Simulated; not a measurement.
**Charge state −1 of K_P in KPF6 (R-3)**

Aim: the structure, spin and electronic states of K_P in KPF6 (R-3) with charge −1. The model is a cell of 64 host atoms with 1 P taken out and 1 K put in.

Program: an electronic-structure code. Level of theory: plane-wave PAW DFT, PBEsol; relaxation and single points of a defect supercell at fixed charge in a uniform background. Results are calculated unless marked as measured.

## 1. Starting point

The cell holds 64 atoms: 9 K, 7 P and 48 F. Cell: a = 9.665 Å, b = 9.665 Å, c = 9.665 Å, α = 98.2°, β = 98.2°, γ = 98.2°. It derives from KPF6 (space group R-3). Nearest the centre at fractional (0.500, 0.500, 0.500): K58 at 0.00 Å, F14 at 1.63 Å, F37 at 1.63 Å, F23 at 1.63 Å, F43 at 1.63 Å, F52 at 1.63 Å, F32 at 1.63 Å, K1 at 3.54 Å. The cell carries charge −1.

Known beforehand: the electronic dielectric constant, (1.88, 1.88, 1.92), and the static one, (7.64, 7.64, 5.17), from a response run on this crystal (DFPT, PBEsol) at that run's own cell.

The cell's shortest repeat is 9.7 Å.

The total moment is held at 1 μB.

## 2. Geometry, PBEsol

Random displacements of about 0.05 Å break the site symmetry at the start, so that the relaxation can reach a distorted minimum if there is one. Forces are taken at one point at (¼, ¼, ¼). The cell holds 1 electron more than the neutral one, with a uniform background that keeps it neutral on the whole. The electron count is odd, so at least one spin is unpaired; this run locks the moment at 1 μB.

qm1_M1.relax/input.yaml

```yaml
crystal:
  lattice:
    - [7.30588561, 4.21805502, 4.71739138]
    - [-7.30588561, 4.21805502, 4.71739138]
    - [0.0, -8.43611004, 4.71739138]
  atoms:
    - { symbol: K, position: [0.25, 0.25, 0.25] }
    - { symbol: P, position: [0.0, 0.0, 0.0] }
    - { symbol: F, position: [0.12449753, 0.46251539, 0.1134199] }
    - { symbol: F, position: [0.1134199, 0.12449753, 0.46251539] }
    - { symbol: F, position: [0.03748461, 0.3865801, 0.37550247] }
    - { symbol: F, position: [0.3865801, 0.37550247, 0.03748461] }
    - { symbol: F, position: [0.37550247, 0.03748461, 0.3865801] }
    - { symbol: F, position: [0.46251539, 0.1134199, 0.12449753] }
    - { symbol: K, position: [0.25, 0.25, 0.75] }
    - { symbol: P, position: [0.0, 0.0, 0.5] }
    - { symbol: F, position: [0.12449753, 0.46251539, 0.6134199] }
    - { symbol: F, position: [0.1134199, 0.12449753, 0.96251539] }
    - { symbol: F, position: [0.03748461, 0.3865801, 0.87550247] }
    - { symbol: F, position: [0.3865801, 0.37550247, 0.53748461] }
    - { symbol: F, position: [0.37550247, 0.03748461, 0.8865801] }
    - { symbol: F, position: [0.46251539, 0.1134199, 0.62449753] }
    - { symbol: K, position: [0.25, 0.75, 0.25] }
    - { symbol: P, position: [0.0, 0.5, 0.0] }
    - { symbol: F, position: [0.12449753, 0.96251539, 0.1134199] }
    - { symbol: F, position: [0.1134199, 0.62449753, 0.46251539] }
    - { symbol: F, position: [0.03748461, 0.8865801, 0.37550247] }
    - { symbol: F, position: [0.3865801, 0.87550247, 0.03748461] }
    - { symbol: F, position: [0.37550247, 0.53748461, 0.3865801] }
    - { symbol: F, position: [0.46251539, 0.6134199, 0.12449753] }
    - { symbol: K, position: [0.25, 0.75, 0.75] }
    - { symbol: P, position: [0.0, 0.5, 0.5] }
    - { symbol: F, position: [0.12449753, 0.96251539, 0.6134199] }
    - { symbol: F, position: [0.1134199, 0.62449753, 0.96251539] }
    - { symbol: F, position: [0.03748461, 0.8865801, 0.87550247] }
    - { symbol: F, position: [0.3865801, 0.87550247, 0.53748461] }
    - { symbol: F, position: [0.37550247, 0.53748461, 0.8865801] }
    - { symbol: F, position: [0.46251539, 0.6134199, 0.62449753] }
    - { symbol: K, position: [0.75, 0.25, 0.25] }
    - { symbol: P, position: [0.5, 0.0, 0.0] }
    - { symbol: F, position: [0.62449753, 0.46251539, 0.1134199] }
    - { symbol: F, position: [0.6134199, 0.12449753, 0.46251539] }
    - { symbol: F, position: [0.53748461, 0.3865801, 0.37550247] }
    - { symbol: F, position: [0.8865801, 0.37550247, 0.03748461] }
    - { symbol: F, position: [0.87550247, 0.03748461, 0.3865801] }
    - { symbol: F, position: [0.96251539, 0.1134199, 0.12449753] }
    - { symbol: K, position: [0.75, 0.25, 0.75] }
    - { symbol: P, position: [0.5, 0.0, 0.5] }
    - { symbol: F, position: [0.62449753, 0.46251539, 0.6134199] }
    - { symbol: F, position: [0.6134199, 0.12449753, 0.96251539] }
    - { symbol: F, position: [0.53748461, 0.3865801, 0.87550247] }
    - { symbol: F, position: [0.8865801, 0.37550247, 0.53748461] }
    - { symbol: F, position: [0.87550247, 0.03748461, 0.8865801] }
    - { symbol: F, position: [0.96251539, 0.1134199, 0.62449753] }
    - { symbol: K, position: [0.75, 0.75, 0.25] }
    - { symbol: P, position: [0.5, 0.5, 0.0] }
    - { symbol: F, position: [0.62449753, 0.96251539, 0.1134199] }
    - { symbol: F, position: [0.6134199, 0.62449753, 0.46251539] }
    - { symbol: F, position: [0.53748461, 0.8865801, 0.37550247] }
    - { symbol: F, position: [0.8865801, 0.87550247, 0.03748461] }
    - { symbol: F, position: [0.87550247, 0.53748461, 0.3865801] }
    - { symbol: F, position: [0.96251539, 0.6134199, 0.12449753] }
    - { symbol: K, position: [0.75, 0.75, 0.75] }
    - { symbol: K, position: [0.5, 0.5, 0.5] }
    - { symbol: F, position: [0.62449753, 0.96251539, 0.6134199] }
    - { symbol: F, position: [0.6134199, 0.62449753, 0.96251539] }
    - { symbol: F, position: [0.53748461, 0.8865801, 0.87550247] }
    - { symbol: F, position: [0.8865801, 0.87550247, 0.53748461] }
    - { symbol: F, position: [0.87550247, 0.53748461, 0.8865801] }
    - { symbol: F, position: [0.96251539, 0.6134199, 0.62449753] }
  host:
    repeats: [2, 2, 2]
    atoms:
      - { symbol: K, position: [0.5, 0.5, 0.5] }
      - { symbol: P, position: [0.0, 0.0, 0.0] }
      # ... 6 more atoms of the perfect host
total_charge: -1
basis:
  ecutwfc: 420
  xc_grid: 2
hamiltonian:
  xc: pbesol
kpoints:
  mp_grid: { grid: [1, 1, 1], shift: [0.25, 0.25, 0.25] }
magnetization:
  spin_polarized: true
  initial_magnetization: 1
  spin_locking: { lock_magnetization: hard }
scf:
  occupations: { method: fixed }
  max_iter: 60
output:
  forces: true
  charged_corrections:
    epsilon: [1.88, 1.88, 1.92]
    static_epsilon: [7.64, 7.64, 5.17]
    defect_position: [0.5, 0.5, 0.5]
relax:
  f_tol: 0.02
  max_steps: 80
  random_displacement: { amplitude: 0.05, seed: 6587 }
checkpoint:
  write: "../qm1_M1.relax.run"
  compress: false
  write_wavefunctions: true
  write_every: 100000
```

The run is started by

```
$ dft run input.yaml --threads 4 --pin off --max-ram 7536MiB --backend cpu --events-out ev --progress --plain --runs-dir out
```

Numbers of over 12 decimals in the logs are rounded to 6 here.

Output:

```text
[... repeated set-up lines and file paths are left out, and long positions are rounded to six places ...]
Engine: dft, aarch64-unknown-linux-gnu
Pseudopotentials: kind: paw
Pseudopotential: K, paw, valence charge 9, recommended cutoff 420 eV (normal), K.paw
Pseudopotential: P, paw, valence charge 5, recommended cutoff 420 eV (normal), P.paw
Pseudopotential: F, paw, valence charge 7, recommended cutoff 420 eV (normal), F.paw
Functional definition: PBEsol
  exchange = pbesol_x
  correlation = pbesol_c
Crystal: 64 atoms, lattice volume = 872.245 Å³
Basis set: ecut = 420 eV, 17013 PW (Γ), exchange–correlation on 144×144×144 points (8 copies of the dense FFT grid, shifted against one another)
Bands: 291, of which v1, the nominal top of the filled ones, is band 227 counted from 1 (226 counted from 0)
Symmetry: 1 space group operations
k-points: 1
Non-local potential: K, projectors of the file, l = 0: 3, l = 1: 2, l = 2: 2
Non-local potential: P, projectors of the file, l = 0: 2, l = 1: 2, l = 2: 2
Non-local potential: F, projectors of the file, l = 0: 2, l = 1: 2, l = 2: 1
PAW form: soft (Blöchl's): semilocal exchange-correlation on the pseudo side does not see the compensation charge
PAW frozen core: K, regenerated for the run's functional, and the local potential with it (the file was generated under x = pbe(κ = 0.804, μ = 0.219515), c = pbe(β = 0.066725))
PAW frozen core: P, regenerated for the run's functional, and the local potential with it (the file was generated under x = pbe(κ = 0.804, μ = 0.219515), c = pbe(β = 0.066725))
PAW frozen core: F, regenerated for the run's functional, and the local potential with it (the file was generated under x = pbe(κ = 0.804, μ = 0.219515), c = pbe(β = 0.066725))
PAW one-centre angular grid: K, 110 points (default); XC on 64 Gauss nodes
PAW one-centre angular grid: P, 110 points (default); XC on 64 Gauss nodes
PAW one-centre angular grid: F, 110 points (default); XC on 64 Gauss nodes
Initial density: superposition of atomic densities (chi_scale 0.1, normalization cell, long waves kept (reshape's long-wave potential 0.28 eV rms))
Starting moments: Σ|m| = 1 μB on 64 of 64 sites
Initial wavefunctions: pseudopotential atomic-orbital guess
Functional: x = pbesol(κ = 0.804, μ = 0.123457), c = pbesol(β = 0.046)
SCF iter   1: F=—  HF=-57295.474906 eV  |F-HF|=—  |Δ(HF+E_count)|=         —  Δρ=4.78e-2 (↑4.50e-2 ↓4.78e-2)  dr2=1.64e2  dr2_m=2.49e-1  M=1.000 μB ∫|m|=1.061 μB  β_m=0.30  ethr=3.10e-3  ⟨swp⟩=9.5  Hψ=2384  notcnv=0  defer=124
preconditioner: auto → Resta (q_TF=auto, 2.446 Å⁻¹)  ε∞=3.3  [insulator: Δε(μ)=0.059 eV  Ē_g=17.297 eV  n_scr=212 (ndim 8)  ℏωp=26.2 eV  f_vac=0.069  ε∞_Penn≈3.3]
spin=Collinear: Resta preconditioning applied to the charge; magnetization (m = ρ↑ − ρ↓) channel mixes plain (no charge-response kernel on spin).
SCF iter   2: F=—  HF=-57274.196721 eV  |F-HF|=—  |Δ(HF+E_count)|=    2.13e1  Δρ=3.10e-2 (↑2.77e-2 ↓3.10e-2)  dr2=3.52e1  dr2_m=5.69e-1  M=1.000 μB ∫|m|=1.095 μB  β_m=0.36  ethr=3.10e-3  ⟨swp⟩=5.0  Hψ=1087  notcnv=0  defer=125
SCF iter   3: F=—  HF=-57265.315059 eV  |F-HF|=—  |Δ(HF+E_count)|=    8.88e0  Δρ=2.40e-2 (↑2.40e-2 ↓2.39e-2)  dr2=1.99e1  dr2_m=3.02e-1  M=1.000 μB ∫|m|=1.083 μB  β_m=0.45  ethr=3.10e-3  ⟨swp⟩=4.0  Hψ=1086  notcnv=0  defer=125
SCF iter   4: F=—  HF=-57263.317121 eV  |F-HF|=—  |Δ(HF+E_count)|=    2.00e0  Δρ=2.49e-2 (↑2.47e-2 ↓2.49e-2)  dr2=1.68e1  dr2_m=6.01e-2  M=1.000 μB ∫|m|=1.065 μB  β_m=0.38  ethr=3.10e-3  ⟨swp⟩=4.5  Hψ=1051  notcnv=0  defer=125
SCF iter   5: F=—  HF=-57259.622546 eV  |F-HF|=—  |Δ(HF+E_count)|=    3.69e0  Δρ=1.56e-2 (↑1.55e-2 ↓1.56e-2)  dr2=6.37e0  dr2_m=3.86e-3  M=1.000 μB ∫|m|=1.070 μB  β_m=0.69  ethr=3.10e-3  ⟨swp⟩=3.5  Hψ=808  notcnv=0  defer=124
SCF iter   6: F=—  HF=-57259.681910 eV  |F-HF|=—  |Δ(HF+E_count)|=   5.94e-2  Δρ=1.89e-2 (↑1.89e-2 ↓1.85e-2)  dr2=8.16e0  dr2_m=4.97e-3  M=1.000 μB ∫|m|=1.065 μB  β_m=0.67  ethr=1.41e-3  ⟨swp⟩=4.0  Hψ=1080  notcnv=0  defer=125
SCF iter   7: F=—  HF=-57258.933634 eV  |F-HF|=—  |Δ(HF+E_count)|=   7.48e-1  Δρ=1.57e-2 (↑1.57e-2 ↓1.53e-2)  dr2=5.75e0  dr2_m=5.27e-3  M=1.000 μB ∫|m|=1.071 μB  β_m=0.75  ethr=1.41e-3  ⟨swp⟩=2.5  Hψ=615  notcnv=0  defer=125
SCF iter   8: F=—  HF=-57258.520323 eV  |F-HF|=—  |Δ(HF+E_count)|=   4.13e-1  Δρ=1.16e-2 (↑1.16e-2 ↓1.06e-2)  dr2=2.88e0  dr2_m=2.78e-3  M=1.000 μB ∫|m|=1.109 μB  β_m=0.58  ethr=1.27e-3  ⟨swp⟩=3.0  Hψ=550  notcnv=0  defer=121
SCF iter   9: F=—  HF=-57258.432705 eV  |F-HF|=—  |Δ(HF+E_count)|=   8.76e-2  Δρ=9.36e-3 (↑9.36e-3 ↓6.65e-3)  dr2=1.44e0  dr2_m=2.21e-2  M=1.000 μB ∫|m|=1.222 μB  β_m=0.79  ethr=6.36e-4  ⟨swp⟩=2.0  Hψ=614  notcnv=0  defer=120
SCF iter  10: F=—  HF=-57258.458981 eV  |F-HF|=—  |Δ(HF+E_count)|=   2.63e-2  Δρ=1.18e-2 (↑9.17e-3 ↓1.18e-2)  dr2=5.49e-1  dr2_m=6.07e-1  M=1.000 μB ∫|m|=2.162 μB  β_m=0.58  ethr=3.17e-4  ⟨swp⟩=3.0  Hψ=483  notcnv=0  defer=124
SCF iter  11: F=—  HF=-57258.534095 eV  |F-HF|=—  |Δ(HF+E_count)|=   7.51e-2  Δρ=9.46e-3 (↑8.49e-3 ↓9.46e-3)  dr2=6.53e-2  dr2_m=6.03e-1  M=1.000 μB ∫|m|=2.365 μB  β_m=0.95  ethr=1.21e-4  ⟨swp⟩=2.5  Hψ=846  notcnv=0  defer=123
SCF iter  12: F=—  HF=-57258.533777 eV  |F-HF|=—  |Δ(HF+E_count)|=   3.18e-4  Δρ=1.09e-2 (↑8.79e-3 ↓1.09e-2)  dr2=2.28e-1  dr2_m=6.44e-1  M=1.000 μB ∫|m|=2.350 μB  β_m=0.12  ethr=1.44e-5  ⟨swp⟩=4.0  Hψ=936  notcnv=0  defer=125
SCF iter  13: F=-57258.105828 eV  HF=-57258.659840 eV  |F-HF|=5.54e-1  |Δ(HF+E_count)|=   1.26e-1  Δρ=1.09e-2 (↑7.49e-3 ↓1.09e-2)  dr2=8.16e-1  dr2_m=3.03e-1  M=1.000 μB ∫|m|=2.219 μB  β_m=0.17  ethr=1.44e-5  ⟨swp⟩=4.0  Hψ=942  notcnv=0  defer=125
SCF iter  14: F=-57258.680495 eV  HF=-57258.742610 eV  |F-HF|=6.21e-2  |Δ(HF+E_count)|=   8.28e-2  Δρ=7.15e-3 (↑2.94e-3 ↓7.15e-3)  dr2=1.43e-1  dr2_m=1.83e-1  M=1.000 μB ∫|m|=2.458 μB  β_m=0.65  ethr=1.44e-5  ⟨swp⟩=4.0  Hψ=1012  notcnv=0  defer=125
SCF iter  15: F=-57258.725963 eV  HF=-57258.758872 eV  |F-HF|=3.29e-2  |Δ(HF+E_count)|=   1.63e-2  Δρ=4.03e-3 (↑4.03e-3 ↓1.11e-3)  dr2=6.84e-2  dr2_m=3.30e-2  M=1.000 μB ∫|m|=2.540 μB  β_m=0.62  ethr=1.44e-5  ⟨swp⟩=4.5  Hψ=1038  notcnv=0  defer=125
SCF iter  16: F=-57258.727832 eV  HF=-57258.767577 eV  |F-HF|=3.97e-2  |Δ(HF+E_count)|=   8.70e-3  Δρ=3.21e-3 (↑3.21e-3 ↓5.84e-4)  dr2=5.78e-2  dr2_m=2.06e-2  M=1.000 μB ∫|m|=2.534 μB  β_m=0.54  ethr=1.44e-5  ⟨swp⟩=4.0  Hψ=937  notcnv=0  defer=125
SCF iter  17: F=-57258.735830 eV  HF=-57258.770919 eV  |F-HF|=3.51e-2  |Δ(HF+E_count)|=   3.34e-3  Δρ=2.75e-3 (↑2.75e-3 ↓3.75e-4)  dr2=4.81e-2  dr2_m=1.22e-2  M=1.000 μB ∫|m|=2.534 μB  β_m=0.68  ethr=1.28e-5  ⟨swp⟩=2.5  Hψ=781  notcnv=0  defer=125
[...]
SCF iter   5: F=—  HF=-57276.547379 eV  |F-HF|=—  |Δ(HF+E_count)|=   4.45e-5  Δρ=3.34e-4 (↑1.95e-4 ↓3.34e-4)  dr2=3.44e-4  dr2_m=2.67e-4  M=1.000 μB ∫|m|=3.101 μB  β_m=0.07  ethr=3.30e-7  ⟨swp⟩=1.5  Hψ=472  notcnv=0  defer=124
SCF iter   6: F=—  HF=-57276.547456 eV  |F-HF|=—  |Δ(HF+E_count)|=   7.70e-5  Δρ=1.53e-4 (↑7.87e-5 ↓1.53e-4)  dr2=1.14e-4  dr2_m=6.03e-5  M=1.000 μB ∫|m|=3.101 μB  β_m=0.10  ethr=7.59e-8  ⟨swp⟩=2.0  Hψ=830  notcnv=0  defer=123
SCF iter   7: F=—  HF=-57276.547476 eV  |F-HF|=—  |Δ(HF+E_count)|=   2.01e-5  Δρ=1.11e-4 (↑1.11e-4 ↓1.09e-4)  dr2=1.48e-4  dr2_m=4.92e-5  M=1.000 μB ∫|m|=3.101 μB  β_m=0.09  ethr=2.52e-8  ⟨swp⟩=2.0  Hψ=814  notcnv=0  defer=124
SCF iter   8: F=—  HF=-57276.547472 eV  |F-HF|=—  |Δ(HF+E_count)|=   4.07e-6  Δρ=9.27e-5 (↑5.94e-5 ↓9.27e-5)  dr2=5.84e-5  dr2_m=2.42e-5  M=1.000 μB ∫|m|=3.101 μB  β_m=0.15  ethr=2.52e-8  ⟨swp⟩=1.0  Hψ=470  notcnv=0  defer=124
SCF iter   9: F=—  HF=-57276.549322 eV  |F-HF|=—  |Δ(HF+E_count)|=   1.85e-3  Δρ=8.48e-5 (↑3.34e-5 ↓8.48e-5)  dr2=2.93e-5  dr2_m=1.81e-5  M=1.000 μB ∫|m|=3.101 μB  β_m=0.24  ethr=1.29e-8  ⟨swp⟩=1.5  Hψ=664  notcnv=0  defer=124
SCF iter  10: F=—  HF=-57276.549323 eV  |F-HF|=—  |Δ(HF+E_count)|=   1.06e-6  Δρ=6.01e-5 (↑2.03e-5 ↓6.01e-5)  dr2=9.80e-6  dr2_m=8.25e-6  M=1.000 μB ∫|m|=3.101 μB  β_m=0.62  ethr=6.48e-9  ⟨swp⟩=2.0  Hψ=821  notcnv=0  defer=124
SCF iter  11: F=—  HF=-57276.549325 eV  |F-HF|=—  |Δ(HF+E_count)|=   1.84e-6  Δρ=2.50e-5 (↑2.23e-5 ↓2.50e-5)  dr2=7.25e-6  dr2_m=1.97e-6  M=1.000 μB ∫|m|=3.101 μB  β_m=0.69  ethr=2.16e-9  ⟨swp⟩=2.5  Hψ=898  notcnv=0  defer=124
SCF iter  12: F=—  HF=-57276.549326 eV  |F-HF|=—  |Δ(HF+E_count)|=   4.88e-7  Δρ=7.41e-5 (↑1.06e-5 ↓7.41e-5)  dr2=5.01e-5  dr2_m=1.09e-5  M=1.000 μB ∫|m|=3.101 μB  β_m=0.45  ethr=1.60e-9  ⟨swp⟩=2.0  Hψ=818  notcnv=0  defer=124  recentre
SCF iter  13: F=—  HF=-57276.549326 eV  |F-HF|=—  |Δ(HF+E_count)|=   9.08e-8  Δρ=6.29e-5 (↑8.57e-6 ↓6.29e-5)  dr2=3.62e-5  dr2_m=7.79e-6  M=1.000 μB ∫|m|=3.101 μB  β_m=0.29  ethr=1.60e-9  ⟨swp⟩=2.0  Hψ=652  notcnv=0  defer=124
SCF iter  14: F=—  HF=-57276.549325 eV  |F-HF|=—  |Δ(HF+E_count)|=   4.53e-7  Δρ=3.37e-5 (↑2.87e-6 ↓3.37e-5)  dr2=1.04e-5  dr2_m=2.25e-6  M=1.000 μB ∫|m|=3.101 μB  β_m=0.23  ethr=1.60e-9  ⟨swp⟩=1.5  Hψ=472  notcnv=0  defer=124
SCF iter  15: F=—  HF=-57276.549325 eV  |F-HF|=—  |Δ(HF+E_count)|=   1.04e-7  Δρ=7.79e-6 (↑1.91e-6 ↓7.79e-6)  dr2=5.47e-7  dr2_m=1.29e-7  M=1.000 μB ∫|m|=3.101 μB  β_m=0.49  ethr=1.60e-9  ⟨swp⟩=1.0  Hψ=470  notcnv=0  defer=124
SCF iter  16: F=-57276.549325 eV  HF=-57276.549325 eV  |F-HF|=2.14e-8  |Δ(HF+E_count)|=   1.50e-8  Δρ=1.88e-6 (↑7.28e-7 ↓1.88e-6)  dr2=3.18e-8  dr2_m=7.87e-9  M=1.000 μB ∫|m|=3.101 μB  ethr=2.21e-11  ⟨swp⟩=3.0  Hψ=1536  notcnv=0
SCF 13 converged in 16 iterations: F = -57276.549325 eV  dr2 = 3.18e-8
relax step  13: F+E_penalty+E_count = -57276.54932510 eV  Δ(F+E_penalty+E_count) = -7.658e-5 eV  max|allowed force component| = 2.771e-3 eV/Å  Δτ_max = 0.0086 Å  (16 SCF iters, accepted)
NSCF: frozen V_eff on 1 k-points
the band table was solved once a step of the walk had ended and its energy, with any forces and stress, was formed, with the checks that follow a solve (2674 applications of the Hamiltonian). They found nothing against the state; [...]
SCF converged after 16 iterations
Stability checked in part: among states of this total moment the steps that led to this state did not find it unstable. No probe was made; neither looks for a lower state of another moment (fixed_total_moment; see scf.lower_state_search)
Magnetization: 1.0000 μB (227.0000 up, 226.0000 down)
Absolute magnetization: 3.1056 μB (∫|ρ↑−ρ↓|, with the PAW one-centre terms)
Spin contamination: 1.0057 ħ² per cell (⟨S²⟩ above its minimum at these occupations)
Per-site moments (μB) at R_I (Å): [(-0.000482968, 1.088914), (-8.332323440613832e-7, 0.670017), (-0.00684927, 0.664794), [... 61 left out ...]
Free energy (F): -57276.549325 eV
Harris-Foulkes:  -57276.549325 eV  (|F-HF|=2.14e-8)
Internal energy: -57276.549325 eV  (E = F + TS)
E sigma→0 (E₀):  -57276.549325 eV
Fermi energy:    1.126807 (↑ 1.041039, ↓ 1.126807) eV
--- Per-component energies (eV) ---
  E_band       = -3479.819627
  E_kinetic    = 12784.745863
  E_local      = -37646.835388  (includes V_loc(G=0)·N_el)
  E_nonlocal   = 3863.131539
  E_hartree    = 13896.006208
  E_xc         = -5423.319672
  E_vxc        = -6792.924355  (∫ρ·V_xc dr)
  E_paw        = -20031.212480  (= ΣΔE_a)
  E_vpaw       = -3480.048413  (= ΣTr[D̂ρ^β])
  E_aug_tail   = 0.098700  (compensation charges beyond the density's cutoff)
  E_ewald      = -24722.494980
  E_core_change = 3.330886  (= ΣΔE_core)
  E_smearing   = -0.000000  (= −TS)
  E_closure    = 0.000000  (closes the sum)
  E_deformation_potential = -11.035386  (in the stress; not in F)
  Σ components = -57276.549325   (vs F -57276.549325, Δ=0.00e0)
--- Forces (eV/Å), atoms counted from 1 ---
  atom   1  K      0.00032791    -0.00008437    -0.00111466
  atom   2  P      0.00061204     0.00110716    -0.00086395
  [... 11 atoms left out ...]
  atom  14  F      0.00045900     0.00113882     0.00043890
  [... 8 atoms left out ...]
  atom  23  F      0.00092021    -0.00048330     0.00045615
  atom  24  F      0.00099206    -0.00035471    -0.00048454
  [... 7 atoms left out ...]
  atom  32  F     -0.00219628    -0.00232755     0.00227117
  [... 4 atoms left out ...]
  atom  37  F      0.00217953     0.00228846    -0.00224644
  [... 5 atoms left out ...]
  atom  43  F     -0.00075899     0.00052096    -0.00065956
  [... 8 atoms left out ...]
  atom  52  F     -0.00044902    -0.00104928    -0.00030922
  [... 4 atoms left out ...]
  atom  57  K     -0.00036363     0.00027687     0.00083650
  atom  58  K     -0.00011244     0.00000132     0.00035289
  [... 6 atoms left out ...]
  max |Σ_I F_I| component: 1.33e-4 eV/Å
--- Charged-cell corrections in eV (Makov–Payne, q = -1.000 e, ε = [7.640, 7.640, 5.170]) ---
  F (periodic)     = -57276.549325  (uncorrected; the corrections below are reported, never added to it)
  E_corr1          = +0.318792  (monopole, q²α_M/2ε̄L, of the cell on which ε is isotropic)
  F Makov-Payne    = -57276.230533  (F + E_corr1; no measured alignment; for a localised charge, not one spread in a band: unchecked)
  no potential alignment in this run, which stands beside a crystal: run the host's input off dft write-host-input, and read the two finished runs by dft place-levels (neither reads a slab, a wire or a sheet, whose cell leaves a vacuum)
--- Band table (eV) ---
  k-point 0 ↑: bands = ["-25.0303", "-25.0291", "-25.0091", "-25.0077", [... 283 left out ...] "13.6390", "13.6520", "13.7684", "13.7745"]
  k-point 0 ↓: bands = ["-25.0298", "-25.0285", "-25.0095", "-25.0081", [... 283 left out ...] "13.6435", "13.6541", "13.7755", "13.7789"]
--- Relaxed structure (13 steps of the walk, 12 accepted, 0 SCFs on fresh bases) ---
  F+E_penalty+E_count = -57276.54932510 eV   max|allowed force component| = 2.771e-3 eV/Å
  atoms:
    - { symbol: K, position: [0.254570, 0.254345, 0.253475] }
    - { symbol: P, position: [-0.000441, -0.000366, 0.000344] }
    [... 11 atoms left out ...]
    - { symbol: F, position: [0.342667, 0.299495, 0.529954] }
    [... 8 atoms left out ...]
    - { symbol: F, position: [0.300217, 0.531429, 0.342869] }
    - { symbol: F, position: [0.471472, 0.601340, 0.139070] }
    [... 7 atoms left out ...]
    - { symbol: F, position: [0.467846, 0.658047, 0.701550] }
    [... 4 atoms left out ...]
    - { symbol: F, position: [0.531313, 0.341235, 0.299060] }
    [... 5 atoms left out ...]
    - { symbol: F, position: [0.698941, 0.467879, 0.657846] }
    [... 8 atoms left out ...]
    - { symbol: F, position: [0.656356, 0.699762, 0.470701] }
    [... 4 atoms left out ...]
    - { symbol: K, position: [0.744573, 0.744957, 0.747195] }
    - { symbol: K, position: [0.499567, 0.499586, 0.500331] }
    [... 6 atoms left out ...]
```

It took 8.7 min on 4 threads of Arm Neoverse V1, shared host; peak memory 2.8 GiB; 34 min of CPU time.

[end of part 1 of 2]

[Logs are printed without paths, hosts, clocks, repeated set-up lines and the standing remarks that a program may print on its own settings, such as how far it seeks lower states.]

[Hosts, paths, dates, database ids (printed as entryN), source tags and the programs' standing remarks are cut or masked in the printed files.]

[A defect's name tells the site on which it was built; relaxed atoms can leave that site.]

[For some hosts the program warned that the k-mesh of the response run may be too coarse for force constants and the static dielectric constant; such warnings are not shown here.]
